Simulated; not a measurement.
# CsLuS2: band edges against volume, part 3 of 4

Wanted: the band edges of CsLuS2 over a range of volumes. The cell was relaxed beforehand at this level; its volume lies 3.5 % under that of the starting entry.

DFT PBEsol, scalar-relativistic, plane waves, PAW.

So far, gap (eV): step 5 (curvature at the band edges, V/V0 1.06) 1.99; step 8 (V/V0 1.03) 1.93.

## Step 11: Curvature at the band edges, V/V0 0.97

input.yaml

```yaml
crystal:
  lattice:
    - [1.9535702757, 1.1278943245, 7.8419794086]
    - [-1.9535702757, 1.1278943245, 7.8419794086]
    - [0.0, -2.2557886491, 7.8419794086]
  atoms:
    - { symbol: Cs, position: [1.0, 0.0, 0.0] }
    - { symbol: Lu, position: [0.5, 0.5, 0.5] }
    - { symbol: S, position: [0.7723222525, 0.7723222525, 0.7723222525] }
    - { symbol: S, position: [0.2276777475, 0.2276777475, 0.2276777475] }
kpoints:
  mp_grid: { grid: [9, 9, 9] }
hamiltonian:
  xc: pbesol
scf:
  occupations: { method: gaussian, width: 0.01 }
  n_extra_bands: 10
output:
  eigenvalues: true
  eigenstates:
    kpoints:
      - [0.0, -0.5, -0.5]
      - [0.002487363, -0.502487363, -0.5]
      - [0.00143608, -0.49856392, -0.502872159]
      - [0.009984718, -0.490015282, -0.490015282]
      - [0.002774293, -0.50074337, -0.502030923]
      - [0.00074337, -0.502774293, -0.497969077]
      - [0.008819093, -0.494698569, -0.492939738]
      - [-0.005301431, -0.508819093, -0.507060262]
      [... 98 more points cut here ...]
checkpoint:
  read: start.run
  write: ck
  compress: false
  write_wavefunctions: false
  write_every: 100000
```

Launch:

```bash
> dft run input.yaml --threads 4 --pin off --max-ram 8192MiB --backend cpu --events-out ev --progress --plain --runs-dir out
```

Numbers of over 12 decimals in the logs are rounded to 6 here.

What it wrote:

```text
[...]
Crystal: 4 atoms, lattice volume = 103.675 Å³
Basis set: ecut = 420 eV, 2043 PW (Γ), FFT grids on a1−a2, a2, −a2+a3
Bands: 33, of which v1, the nominal top of the filled ones, is band 23 counted from 1 (22 counted from 0)
Symmetry: 12 space group operations
[...]
k-points: 85 of 729
[...]
--- Band table (eV; the first three rows and the last of 85) ---
  k-point 0: bands = [... 19 lower, 6.4515, 8.1854, 8.2908, 8.2908, 11.0627, 11.9136, 11.9136, 12.0152, ... 6 higher]
  k-point 1: bands = [... 19 lower, 6.5046, 7.6636, 8.0965, 8.1105, 11.3776, 11.7934, 12.2169, 12.5370, ... 6 higher]
  k-point 2: bands = [... 19 lower, 6.6237, 6.7367, 7.7472, 7.8679, 11.2309, 12.1044, 12.8587, 12.9119, ... 6 higher]
  k-point 84: bands = [... 19 lower, 6.5316, 7.6649, 7.7873, 8.0515, 11.4032, 12.1247, 12.2600, 12.4802, ... 6 higher]
[key lines of the parts left out:]
SCF converged after 2 iterations
Free energy (F): -21974.434070 eV
Fermi energy:    9.188611 eV
```

The job ended after 7.8 s (4 threads of Arm Neoverse V1, shared host; peak memory 0.56 GiB; 30 s of CPU time).

Principal masses from central differences at 0.008 and 0.03 1/Å; none where several bands meet, where no mass tensor could be fitted or where the gap at the point is too small for a parabola. Band extrema:

```csv
band,point,k1,k2,k3,valleys in the zone,degeneracy,E - E_VBM (eV),direct gap there (eV),m1 (m_e),m2 (m_e),m3 (m_e),DOS mass of one valley (m_e),conductivity mass (m_e),non-parabolicity (1/eV)
conduction,F,0,-0.5,-0.5,3,1,1.754,2.496,0.248,0.398,1.29,0.503,0.41,-
valence,Γ,0,0,0,1,2,0,2.772,-,-,-,-,-,-
```

At V/V0 = 0.97 the gap is 1.75 eV, from Γ to F, against 1.93 eV (Γ to F) at 1.03.

## Step 12: Another volume, V/V0 0.94

The next volume of the series.

The cell differs from the one that the last finished run ended in (a 8.160 → 8.061 Å, b 8.160 → 8.061 Å, c 8.160 → 8.061 Å).

input.yaml

```yaml
crystal:
  lattice:
    - [1.9350787023, 1.1172182096, 7.7453781889]
    - [-1.9350787023, 1.1172182096, 7.7453781889]
    - [0.0, -2.2344364193, 7.7453781889]
  atoms:
    - { symbol: Cs, position: [1.0, 0.0, 0.0] }
    - { symbol: Lu, position: [0.5, 0.5, 0.5] }
    - { symbol: S, position: [0.772994733, 0.772994733, 0.772994733] }
    - { symbol: S, position: [0.227005267, 0.227005267, 0.227005267] }
kpoints:
  mp_grid: { grid: [9, 9, 9] }
hamiltonian:
  xc: pbesol
scf:
  occupations: { method: gaussian, width: 0.02 }
output:
  forces: true
  stress: true
  eigenvalues: true
  write_density: true
  write_potential: true
  elf: true
  volumetric_format: npy
relax:
  adjacent_minimum: "off"
  f_tol: 0.001
  max_steps: 60
  cell: { stress_tol: 0.02, fix: [volume] }
```

What it wrote:

```text
[...]
Crystal: 4 atoms, lattice volume = 100.469 Å³
Basis set: ecut = 420 eV, 1981 PW (Γ), FFT grids on a1−a2, a2, −a2+a3, exchange–correlation on 54×108×54 points (8 copies of the dense FFT grid, shifted against one another)
Bands: 28, of which v1, the nominal top of the filled ones, is band 23 counted from 1 (22 counted from 0)
Symmetry: 12 space group operations
[...]
cell:  # Å, volume = 100.4686 Å³
    - [1.930678, 1.114677, 7.780729]
    - [-1.930678, 1.114677, 7.780729]
    - [0, -2.229355, 7.780729]
  atoms:
    - { symbol: Cs, position: [1.000000, -5.551115123125783e-17, -1.1102230246251565e-16] }
    - { symbol: Lu, position: [0.500000, 0.500000, 0.500000] }
    - { symbol: S, position: [0.771654, 0.771654, 0.771654] }
    - { symbol: S, position: [0.228346, 0.228346, 0.228346] }
[key lines of the parts left out:]
SCF converged after 6 iterations
Free energy (F): -21974.385627 eV
Fermi energy:    9.553770 eV
P = ⅓ Tr σ = 3.3439 GPa (33.439 kbar)
```

It took 27 s on 4 threads; peak memory 0.59 GiB; 1.7 min of CPU time.

Relaxation path:

```csv
step,energy less that of the first step (eV),largest force component (eV/Å),pressure (GPa),volume (Å³)
1,0.0000,0.3261,3.91,100.47
2,0.0088,0.4362,2.64,100.47
3,-0.0108,0.0038,3.36,100.47
4,-0.0108,0.0002,3.34,100.47
5*,-0.0108,0.0002,3.34,100.47
```

Relaxation steps marked * repeat the geometry before them on a plane-wave basis chosen anew for their cell, so energy and pressure can jump there. Relaxation step 2 was tried and not accepted.

The run keeps the 12 symmetry operations that it works with, so distortions that break them were not tested.

```csv
"conventional cell, symmetrised",before,after,change
a (Å),3.870,3.861,-0.2 %
b (Å),3.870,3.861,-0.2 %
c (Å),23.236,23.342,+0.5 %
volume (Å³/atom),25.12,25.12,+0.0 %
```

The atoms that moved most (Å, as changes of fractional coordinates times the final cell):

```csv
atom,dx,dy,dz,length
S3,0.000,0.000,-0.031,0.031
S4,0.000,0.000,0.031,0.031
```

The relaxation ends with a largest force component of 1.9e-4 eV/Å.

## Step 13: Bands over the whole zone, band mesh 12×12×12, V/V0 0.94

input.yaml

```yaml
crystal:
  lattice:
    - [1.9306778568, 1.1146773803, 7.7807285307]
    - [-1.9306778568, 1.1146773803, 7.7807285307]
    - [0.0, -2.2293547607, 7.7807285307]
  atoms:
    - { symbol: Cs, position: [1.0, 0.0, 0.0] }
    - { symbol: Lu, position: [0.5, 0.5, 0.5] }
    - { symbol: S, position: [0.7716539985, 0.7716539985, 0.7716539985] }
    - { symbol: S, position: [0.2283460015, 0.2283460015, 0.2283460015] }
kpoints:
  mp_grid: { grid: [9, 9, 9] }
  band_path:
    path:
      - [[0.0, 0.0, 0.0], [0.5, 0.5, 0.5], [0.8196508, 0.1803492, 0.5]]
      - [[0.5, -0.1803492, 0.1803492], [0.5, 0.0, 0.0], [0.0, 0.0, 0.0], [0.3401746, -0.3401746, 0.0]]
      - [[0.6598254, 0.0, 0.3401746], [0.5, 0.0, 0.5], [0.0, 0.0, 0.0]]
    npoints: 8
hamiltonian:
  xc: pbesol
scf:
  occupations: { method: gaussian, width: 0.01 }
  n_extra_bands: 10
output:
  eigenvalues: true
  boltztrap: { nscf_kmesh: [12, 12, 12] }
checkpoint:
  read: start.run
  write: ck
  compress: false
  write_wavefunctions: false
  write_every: 100000
```

What it wrote:

```text
[...]
Crystal: 4 atoms, lattice volume = 100.469 Å³
Basis set: ecut = 420 eV, 1971 PW (Γ), FFT grids on a1−a2, a2, −a2+a3
Bands: 33, of which v1, the nominal top of the filled ones, is band 23 counted from 1 (22 counted from 0)
Symmetry: 12 space group operations
[...]
k-points: 85 of 729
[...]
--- Band table (eV; the first three rows and the last of 85) ---
  k-point 0: bands = [... 19 lower, 6.8213, 8.6006, 8.7082, 8.7082, 11.4692, 12.3146, 12.3146, 12.5509, ... 6 higher]
  k-point 1: bands = [... 19 lower, 6.8770, 8.0540, 8.4927, 8.5186, 11.7782, 12.2184, 12.6308, 13.0443, ... 6 higher]
  k-point 2: bands = [... 19 lower, 6.9990, 7.0981, 8.1418, 8.2320, 11.5897, 12.5540, 13.2946, 13.3319, ... 6 higher]
  k-point 84: bands = [... 19 lower, 6.9062, 8.0517, 8.1845, 8.4546, 11.8059, 12.5606, 12.6756, 12.9075, ... 6 higher]
[key lines of the parts left out:]
SCF converged after 2 iterations
Free energy (F): -21974.385655 eV
Fermi energy:    9.553872 eV
```

Wall time 10 s (4 threads); peak memory 0.58 GiB; 40 s of CPU time.

The electronic bands at the labelled points (eV, zero at the Fermi level of the run; v1 is the highest filled band, c1 the lowest empty one):

```csv
point,v4,v3,v2,v1,c1,c2,c3,c4
Γ,-2.73,-0.95,-0.85,-0.85,1.92,2.76,2.76,3.00
halfway,-2.71,-1.38,-0.91,-0.91,2.13,2.81,2.81,3.02
T,-2.68,-1.86,-0.96,-0.96,2.34,2.86,2.86,2.86
halfway,-2.54,-2.32,-1.83,-1.37,2.38,2.52,4.15,4.46
H2,-3.22,-2.57,-2.33,-2.18,2.85,3.76,3.91,4.80
jump to H0,-3.22,-2.57,-2.33,-2.18,2.85,3.76,3.91,4.80
halfway,-2.77,-2.60,-2.24,-2.03,2.41,3.06,4.06,4.08
L,-2.46,-2.33,-2.29,-1.86,1.57,2.08,4.29,4.68
halfway,-2.59,-2.53,-1.50,-1.40,1.94,2.94,3.84,3.91
Γ,-2.73,-0.95,-0.85,-0.85,1.92,2.76,2.76,3.00
halfway,-2.89,-2.45,-2.08,-1.47,2.83,2.90,3.53,3.93
S0,-3.21,-2.55,-2.39,-2.14,2.86,3.77,3.94,4.71
jump to S2,-3.21,-2.55,-2.39,-2.14,2.86,3.77,3.94,4.71
halfway,-3.00,-2.48,-2.31,-1.92,1.67,3.80,4.30,4.53
F,-3.03,-2.62,-1.66,-1.61,0.80,3.27,4.39,4.86
halfway,-2.62,-2.49,-1.67,-1.56,1.99,3.01,3.72,3.90
Γ,-2.73,-0.95,-0.85,-0.85,1.92,2.76,2.76,3.00
```

The path shows an indirect gap of 1.65 eV (valence top at Γ, conduction bottom at F). The least direct gap is 2.42 eV.

## Step 14: Effective masses, V/V0 0.94

input.yaml, the sections that differ from step 13:

```yaml
kpoints:
  mp_grid: { grid: [9, 9, 9] }
output:
  eigenvalues: true
  eigenstates:
    kpoints:
      - [0.0, -0.5, -0.5]
      - [0.002458215, -0.502458215, -0.5]
      - [0.001419251, -0.498580749, -0.502838503]
      - [0.009906731, -0.490093269, -0.490093269]
      - [0.002741783, -0.500734659, -0.502007124]
      - [0.000734659, -0.502741783, -0.497992876]
      - [0.008743338, -0.494733104, -0.492994883]
      - [-0.005266896, -0.508743338, -0.507005117]
      [... 98 more points cut here ...]
# crystal, hamiltonian, scf, checkpoint: as in step 13
```

What it wrote:

```text
[...]
Crystal: 4 atoms, lattice volume = 100.469 Å³
Basis set: ecut = 420 eV, 1971 PW (Γ), FFT grids on a1−a2, a2, −a2+a3
Bands: 33, of which v1, the nominal top of the filled ones, is band 23 counted from 1 (22 counted from 0)
Symmetry: 12 space group operations
[...]
k-points: 85 of 729
[...]
--- Band table (eV; the first three rows and the last of 85) ---
  k-point 0: bands = [... 19 lower, 6.8213, 8.6006, 8.7082, 8.7082, 11.4692, 12.3146, 12.3146, 12.5509, ... 6 higher]
  k-point 1: bands = [... 19 lower, 6.8770, 8.0540, 8.4927, 8.5186, 11.7782, 12.2184, 12.6308, 13.0443, ... 6 higher]
  k-point 2: bands = [... 19 lower, 6.9990, 7.0981, 8.1418, 8.2320, 11.5897, 12.5540, 13.2946, 13.3319, ... 6 higher]
  k-point 84: bands = [... 19 lower, 6.9062, 8.0517, 8.1845, 8.4546, 11.8059, 12.5606, 12.6756, 12.9075, ... 6 higher]
[key lines of the parts left out:]
SCF converged after 2 iterations
Free energy (F): -21974.385655 eV
Fermi energy:    9.553872 eV
```

Wall time 7.1 s (4 threads); peak memory 0.55 GiB.

At V/V0 = 0.94 the gap is 1.65 eV, from Γ to F, against 1.75 eV (Γ to F) at 0.97.

## Step 15: Another volume, V/V0 0.9

The next volume of the series.

The cell differs from the one that the last finished run ended in (a 8.094 → 7.945 Å, b 8.094 → 7.945 Å, c 8.094 → 7.945 Å).

input.yaml

```yaml
crystal:
  lattice:
    - [1.9072319715, 1.1011408922, 7.6339184014]
    - [-1.9072319715, 1.1011408922, 7.6339184014]
    - [0.0, -2.2022817844, 7.6339184014]
  atoms:
    - { symbol: Cs, position: [1.0, 0.0, 0.0] }
    - { symbol: Lu, position: [0.5, 0.5, 0.5] }
    - { symbol: S, position: [0.772994733, 0.772994733, 0.772994733] }
    - { symbol: S, position: [0.227005267, 0.227005267, 0.227005267] }
kpoints:
  mp_grid: { grid: [9, 9, 9] }
hamiltonian:
  xc: pbesol
scf:
  occupations: { method: gaussian, width: 0.02 }
output:
  forces: true
  stress: true
  eigenvalues: true
relax:
  adjacent_minimum: "off"
  f_tol: 0.001
  max_steps: 60
  cell: { stress_tol: 0.02, fix: [volume] }
```

What it wrote:

```text
[...]
Crystal: 4 atoms, lattice volume = 96.193 Å³
Basis set: ecut = 420 eV, 1885 PW (Γ), FFT grids on a1−a3, a2−a3, a3, exchange–correlation on 54×54×108 points (8 copies of the dense FFT grid, shifted against one another)
Bands: 28, of which v1, the nominal top of the filled ones, is band 23 counted from 1 (22 counted from 0)
Symmetry: 12 space group operations
[...]
--- Relaxed structure (5 steps of the walk, 4 accepted, 1 SCFs on fresh bases) ---
[...]
cell:  # Å, volume = 96.1934 Å³
    - [1.898569, 1.096139, 7.703741]
    - [-1.898569, 1.096139, 7.703741]
    - [0, -2.192279, 7.703741]
  atoms:
    - { symbol: Cs, position: [1.0, -5.551115123125783e-17, 0.0] }
    - { symbol: Lu, position: [0.5, 0.5, 0.5] }
    - { symbol: S, position: [0.770775, 0.770775, 0.770775] }
    - { symbol: S, position: [0.229225, 0.229225, 0.229225] }
[key lines of the parts left out:]
SCF converged after 7 iterations
Free energy (F): -21974.259149 eV
Fermi energy:    10.081956 eV
P = ⅓ Tr σ = 6.2353 GPa (62.353 kbar)
```

Run time: 28 s. Hardware: 4 threads; peak memory 0.58 GiB.

The relaxation ends with a largest force component of 3.8e-5 eV/Å.

## Step 16: Band mesh and path, band mesh 12×12×12, V/V0 0.9

input.yaml

```yaml
crystal:
  lattice:
    - [1.8985692039, 1.096139441, 7.7037412253]
    - [-1.8985692039, 1.096139441, 7.7037412253]
    - [0.0, -2.1922788819, 7.7037412253]
  atoms:
    - { symbol: Cs, position: [1.0, 0.0, 0.0] }
    - { symbol: Lu, position: [0.5, 0.5, 0.5] }
    - { symbol: S, position: [0.7707745192, 0.7707745192, 0.7707745192] }
    - { symbol: S, position: [0.2292254808, 0.2292254808, 0.2292254808] }
kpoints:
  mp_grid: { grid: [9, 9, 9] }
  band_path:
    path:
      - [[0.0, 0.0, 0.0], [0.5, 0.5, 0.5], [0.81983634, 0.18016366, 0.5]]
      - [[0.5, -0.18016366, 0.18016366], [0.5, 0.0, 0.0], [0.0, 0.0, 0.0], [0.34008183, -0.34008183, 0.0]]
      - [[0.65991817, 0.0, 0.34008183], [0.5, 0.0, 0.5], [0.0, 0.0, 0.0]]
    npoints: 8
hamiltonian:
  xc: pbesol
scf:
  occupations: { method: gaussian, width: 0.01 }
  n_extra_bands: 10
output:
  eigenvalues: true
  boltztrap: { nscf_kmesh: [12, 12, 12] }
checkpoint:
  read: start.run
  write: ck
  compress: false
  write_wavefunctions: false
  write_every: 100000
```

What it wrote:

```text
[...]
Crystal: 4 atoms, lattice volume = 96.193 Å³
Basis set: ecut = 420 eV, 1897 PW (Γ), FFT grids on a1−a3, a2−a3, a3
Bands: 33, of which v1, the nominal top of the filled ones, is band 23 counted from 1 (22 counted from 0)
Symmetry: 12 space group operations
[...]
k-points: 85 of 729
[...]
--- Band table (eV; the first three rows and the last of 85) ---
  k-point 0: bands = [... 19 lower, 7.3613, 9.2042, 9.3173, 9.3173, 12.0310, 12.8936, 12.8936, 13.3318, ... 6 higher]
  k-point 1: bands = [... 19 lower, 7.4211, 8.6214, 9.0694, 9.1137, 12.3385, 12.8244, 13.2286, 13.7726, ... 6 higher]
  k-point 2: bands = [... 19 lower, 7.5473, 7.6250, 8.7168, 8.7619, 12.1033, 13.1842, 13.9227, 13.9311, ... 6 higher]
  k-point 84: bands = [... 19 lower, 7.4531, 8.6150, 8.7623, 9.0429, 12.3794, 13.1739, 13.2756, 13.5141, ... 6 higher]
[key lines of the parts left out:]
SCF converged after 2 iterations
Free energy (F): -21974.259194 eV
Fermi energy:    10.082070 eV
```

Run time: 9.6 s. Hardware: 4 threads; peak memory 0.56 GiB; 36 s of CPU time.

## Step 17: Curvature at the band edges, V/V0 0.9

input.yaml, the sections that differ from step 16:

```yaml
kpoints:
  mp_grid: { grid: [9, 9, 9] }
output:
  eigenvalues: true
  eigenstates:
    kpoints:
      - [0.0, -0.5, -0.5]
      - [0.002417333, -0.502417333, -0.5]
      - [0.001395648, -0.498604352, -0.502791296]
      - [0.009808708, -0.490191292, -0.490191292]
      - [0.002696185, -0.500722441, -0.501973744]
      - [0.000722441, -0.502696185, -0.498026256]
      - [0.008645117, -0.494773509, -0.493064196]
      - [-0.005226491, -0.508645117, -0.506935804]
      [... 98 more points cut here ...]
# crystal, hamiltonian, scf, checkpoint: as in step 16
```

What it wrote:

```text
[...]
Crystal: 4 atoms, lattice volume = 96.193 Å³
Basis set: ecut = 420 eV, 1897 PW (Γ), FFT grids on a1−a3, a2−a3, a3
Bands: 33, of which v1, the nominal top of the filled ones, is band 23 counted from 1 (22 counted from 0)
Symmetry: 12 space group operations
[...]
k-points: 85 of 729
[...]
--- Band table (eV; the first three rows and the last of 85) ---
  k-point 0: bands = [... 19 lower, 7.3613, 9.2042, 9.3173, 9.3173, 12.0310, 12.8936, 12.8936, 13.3318, ... 6 higher]
  k-point 1: bands = [... 19 lower, 7.4211, 8.6214, 9.0694, 9.1137, 12.3385, 12.8244, 13.2286, 13.7726, ... 6 higher]
  k-point 2: bands = [... 19 lower, 7.5473, 7.6250, 8.7168, 8.7619, 12.1033, 13.1842, 13.9227, 13.9311, ... 6 higher]
  k-point 84: bands = [... 19 lower, 7.4531, 8.6150, 8.7623, 9.0429, 12.3794, 13.1739, 13.2756, 13.5141, ... 6 higher]
[key lines of the parts left out:]
SCF converged after 2 iterations
Free energy (F): -21974.259194 eV
Fermi energy:    10.082070 eV
```

Wall time 6.6 s (4 threads); peak memory 0.54 GiB; 25 s of CPU time.

Principal masses from central differences at 0.008 and 0.03 1/Å; none where several bands meet, where no mass tensor could be fitted or where the gap at the point is too small for a parabola. Band extrema:

```csv
band,point,k1,k2,k3,valleys in the zone,degeneracy,E - E_VBM (eV),direct gap there (eV),m1 (m_e),m2 (m_e),m3 (m_e),DOS mass of one valley (m_e),conductivity mass (m_e),non-parabolicity (1/eV)
conduction,F,0,-0.5,-0.5,3,1,1.484,2.291,0.222,0.372,1.24,0.467,0.375,-
valence,Γ,0,0,0,1,2,0,2.714,-,-,-,-,-,-
```

At V/V0 = 0.9 the gap is 1.48 eV, from Γ to F, against 1.65 eV (Γ to F) at 0.94.

## Step 18: Another volume, V/V0 0.85

The next volume of the series.

The cell differs from the one that the last finished run ended in (a 8.010 → 7.795 Å, b 8.010 → 7.795 Å, c 8.010 → 7.795 Å, α 27.4 → 27.8°, β 27.4 → 27.8°, γ 27.4 → 27.8°).

input.yaml

```yaml
crystal:
  lattice:
    - [1.8712378369, 1.0803596688, 7.4898476796]
    - [-1.8712378369, 1.0803596688, 7.4898476796]
    - [0.0, -2.1607193377, 7.4898476796]
  atoms:
    - { symbol: Cs, position: [1.0, 0.0, 0.0] }
    - { symbol: Lu, position: [0.5, 0.5, 0.5] }
    - { symbol: S, position: [0.772994733, 0.772994733, 0.772994733] }
    - { symbol: S, position: [0.227005267, 0.227005267, 0.227005267] }
kpoints:
  mp_grid: { grid: [9, 9, 9] }
hamiltonian:
  xc: pbesol
scf:
  occupations: { method: gaussian, width: 0.02 }
output:
  forces: true
  stress: true
  eigenvalues: true
  write_density: true
  write_potential: true
  elf: true
  volumetric_format: npy
relax:
  adjacent_minimum: "off"
  f_tol: 0.001
  max_steps: 60
  cell: { stress_tol: 0.02, fix: [volume] }
```

What it wrote:

```text
[...]
Crystal: 4 atoms, lattice volume = 90.849 Å³
Basis set: ecut = 420 eV, 1789 PW (Γ), FFT grids on a1−a2, a2, −a2+a3, exchange–correlation on 54×108×54 points (8 copies of the dense FFT grid, shifted against one another)
Bands: 28, of which v1, the nominal top of the filled ones, is band 23 counted from 1 (22 counted from 0)
Symmetry: 12 space group operations
[...]
--- Relaxed structure (5 steps of the walk, 4 accepted, 1 SCFs on fresh bases) ---
[...]
cell:  # Å, volume = 90.8493 Å³
    - [1.855556, 1.071306, 7.616980]
    - [-1.855556, 1.071306, 7.616980]
    - [0, -2.142612, 7.616980]
  atoms:
    - { symbol: Cs, position: [1.0, 0.0, 5.551115123125783e-17] }
    - { symbol: Lu, position: [0.5, 0.5, 0.5] }
    - { symbol: S, position: [0.769685, 0.769685, 0.769685] }
    - { symbol: S, position: [0.230315, 0.230315, 0.230315] }
[key lines of the parts left out:]
SCF converged after 6 iterations
Free energy (F): -21973.978273 eV
Fermi energy:    10.818674 eV
P = ⅓ Tr σ = 10.8047 GPa (108.047 kbar)
```

Wall time 33 s (4 threads); peak memory 0.58 GiB.

The relaxation ends with a largest force component of 5.2e-5 eV/Å.

[end of part 3 of 4]

[Launcher and loader lines and one remark on files are left out of these logs.]

[Logs are printed without paths, hosts, clocks, repeated set-up lines and the standing remarks that a program may print on its own settings, such as how far it seeks lower states.]

[Hosts, paths, dates, database ids (printed as entryN), source tags and the programs' standing remarks are cut or masked in the printed files.]
